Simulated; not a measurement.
Below: the Im ε against photon energy of LuTlTeSe (model structure), space group R3m.

Method: DFT, PBE, plane waves, norm-conserving files, scalar-relativistic, independent-particle optical response without local fields. Run with response mesh 10×10×10, line width 0.1 eV, cutoff 1360.57 eV, fixed occupations, geometry relaxed. The program's warnings: consumer jobs ram shed and metallic iterate. Excitons and phonon-assisted transitions are missing, and so are local fields; PBE gaps are as a rule too small, which pulls the onset down and ε∞ up, while the missing spin-orbit coupling works the other way with such heavy atoms.

The Im ε by photon energy; read off at these points:

| photon energy (eV) | E ∥ x or y | E ∥ z |
| --- | --- | --- |
| 1.50 | 0 | 5.8e-4 |
| 2.00 | 0.0295 | 0.429 |
| 2.50 | 5.70 | 1.90 |
| 2.75 | 21.2 | 7.09 |
| 3.00 | 12.5 | 13.4 |
| 3.50 | 13.5 | 30.0 |
| 3.60 | 15.4 | 31.0 |
| 3.85 | 16.7 | 22.7 |
| 4.00 | 15.5 | 17.8 |
| 4.50 | 14.1 | 15.2 |
| 5.00 | 8.90 | 9.15 |
| 5.50 | 5.75 | 5.35 |
| 6.00 | 3.64 | 3.14 |
| 6.50 | 3.13 | 2.15 |
| 7.00 | 4.23 | 1.66 |
| 7.50 | 5.51 | 1.76 |
| 8.00 | 3.54 | 2.17 |
| 8.50 | 2.66 | 2.08 |
| 9.00 | 3.38 | 3.24 |
| 9.50 | 1.87 | 2.01 |
| 10.00 | 1.77 | 2.69 |
| 10.50 | 1.46 | 2.06 |
| 11.00 | 1.43 | 1.40 |
| 11.50 | 1.12 | 0.996 |
| 12.00 | 0.888 | 0.873 |
| 12.50 | 0.908 | 0.863 |
| 13.00 | 1.07 | 0.875 |
| 13.50 | 0.749 | 0.756 |
| 14.00 | 0.983 | 1.12 |
| 14.50 | 0.818 | 0.893 |
| 15.00 | 0.847 | 0.920 |
| 15.50 | 0.432 | 0.456 |
| 16.00 | 0.379 | 0.334 |
| 16.50 | 0.369 | 0.325 |
| 17.00 | 0.415 | 0.351 |
| 17.50 | 0.327 | 0.353 |
| 18.00 | 0.337 | 0.328 |
| 18.50 | 0.284 | 0.288 |
| 19.00 | 0.246 | 0.243 |
| 19.50 | 0.246 | 0.262 |
| 20.00 | 0.242 | 0.211 |
| 20.50 | 0.234 | 0.203 |
| 21.00 | 0.221 | 0.218 |
| 21.50 | 0.210 | 0.213 |
| 22.00 | 0.205 | 0.219 |

Q: Read off the main features.

Light drives vertical transitions, so the absorption sets in only above the least direct gap, 1.68 eV, apart from the broadening. Distinct peaks of the Im ε (E ∥ x or y) stand at 2.75, 3.85 and 7.45 eV; the one at 2.75 eV is strongest. It passes 3 % of its top at 2.3 eV.

The run (SCF and optical response, PBE, LuTlTeSe, 4 atoms, k-mesh 6×6×6, cutoff 1360.6 eV, dense mesh 10×10×10) took 32 min on 4 threads of Arm Neoverse V1, shared host.

[Hosts, paths, dates, database ids (printed as entryN), source tags and the programs' standing remarks are cut or masked in the printed files.]
